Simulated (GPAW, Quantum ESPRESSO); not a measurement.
The Cu L₃ edge of atom 1 in Cu2O (Cuprite, Pn-3m), with 2 O at 1.84 Å (linear, site symmetry -3m), was computed in 2 ways: full core hole (charged cell) and no core hole. Program and functional: GPAW, LDA, Gaussian full width 0.9 eV up to 4 eV, rising linearly to 3.5 eV at 25 eV; cells of 6 and 12 atoms (the run without a hole in the smaller).

Each run is counted from its own lowest empty level or Fermi level and scaled to a mean of 1 over its first 20 eV.

```csv
E (eV),run 1,run 2
-2.0,0.00,0.00
-1.4,0.00,0.00
-0.8,0.00,0.01
-0.2,0.15,0.16
0.4,1.11,0.83
1.0,2.39,1.92
1.6,1.19,3.12
2.2,0.84,2.65
2.8,0.76,2.05
3.4,0.79,1.50
4.0,0.90,1.31
4.6,1.00,1.32
5.2,0.88,0.89
5.8,0.67,0.51
6.4,0.72,0.94
7.0,0.80,1.17
7.6,0.74,0.74
8.2,0.72,0.47
8.8,0.66,0.47
9.4,0.53,0.50
10.0,0.47,0.48
10.6,0.60,0.54
11.2,0.87,0.69
11.8,1.11,0.84
12.4,1.24,0.90
13.0,1.26,0.88
13.6,1.23,0.84
14.2,1.17,0.79
14.8,1.10,0.75
15.4,1.06,0.71
16.0,1.02,0.66
16.6,0.99,0.63
17.2,0.98,0.65
17.8,1.04,0.72
18.4,1.19,0.81
19.0,1.38,0.88
19.6,1.58,0.94
20.2,1.75,0.99
20.8,1.87,1.08
21.4,1.97,1.22
22.0,2.05,1.36
22.6,2.09,1.46
23.2,2.08,1.47
23.8,2.00,1.41
24.4,1.89,1.32
25.0,1.76,1.23
25.6,1.63,1.17
26.2,1.53,1.12
26.8,1.47,1.08
27.4,1.44,1.03
28.0,1.43,0.97
28.6,1.41,0.93
29.2,1.39,0.90
29.8,1.36,0.89
30.4,1.32,0.90
31.0,1.31,0.91
31.6,1.30,0.91
```

The database entry behind the starting cell differs from later determinations by our own check (0.1 to 0.3 % short, probably kX units), so it need not match the best structure at ambient conditions.

Which run is which?

Run 1: full core hole (charged cell) (area from −2 to 6 eV 6.4, main maxima 1.0 eV (2.39), 4.7 eV (1.01), 12.9 eV (1.26) and 22.7 eV (2.09)). Run 2: no core hole (area from −2 to 6 eV 9.7, main maxima 1.7 eV (3.19), 6.9 eV (1.19), 12.5 eV (0.90) and 23.0 eV (1.48)). With each curve scaled to its own mean, the area from −2 to 6 eV with the hole is 6.4 against 9.7, and the centre of weight from −1 to 20 eV moves by +2.3 eV (first and strongest maxima below 20 eV: 1.7 eV (3.19), 6.9 eV (1.19) and 12.5 eV (0.90) without the hole, 1.0 eV (2.39), 4.7 eV (1.01) and 12.9 eV (1.26) with it): the weight at the onset falls.

Measured cost of the runs behind these results (GPAW, LDA, spin-polarised, Cu2O, cutoff 500 eV), all on 4 MPI ranks of AMD EPYC 9R45 (Zen 5), shared host:

| run | atoms | k-mesh | spectrum's k-mesh | empty bands | core hole | wall time |
| --- | --- | --- | --- | --- | --- | --- |
| SCF | 6 | 4×4×4 | – | – | – | 13 s |
| core-level spectrum | 6 | 4×4×4 | 4×4×4 | 49 | – | 22 s |
| core-level spectrum | 12 | 3×3×3 | 4×4×4 | 95 | FCH | 68 s |

[Banner, clock and machine lines of the logs are left out without a mark of their own.]

[Logs are printed without paths, hosts, clocks, repeated set-up lines and the standing remarks that a program may print on its own settings, such as how far it seeks lower states.]

[Hosts, paths, dates, database ids (printed as entryN), source tags and the programs' standing remarks are cut or masked in the printed files.]

[Lists of maxima count a maximum above −3 eV only where it reaches 4 % of the highest in the window and stands out from its surroundings by 2 % of it (1.5 % where it reaches 55 %); shoulders and weaker maxima are passed over, and of the rest the first, up to two pre-edge ones and the few strongest are named.]

[This study's Quantum ESPRESSO runs used version 7.5.]
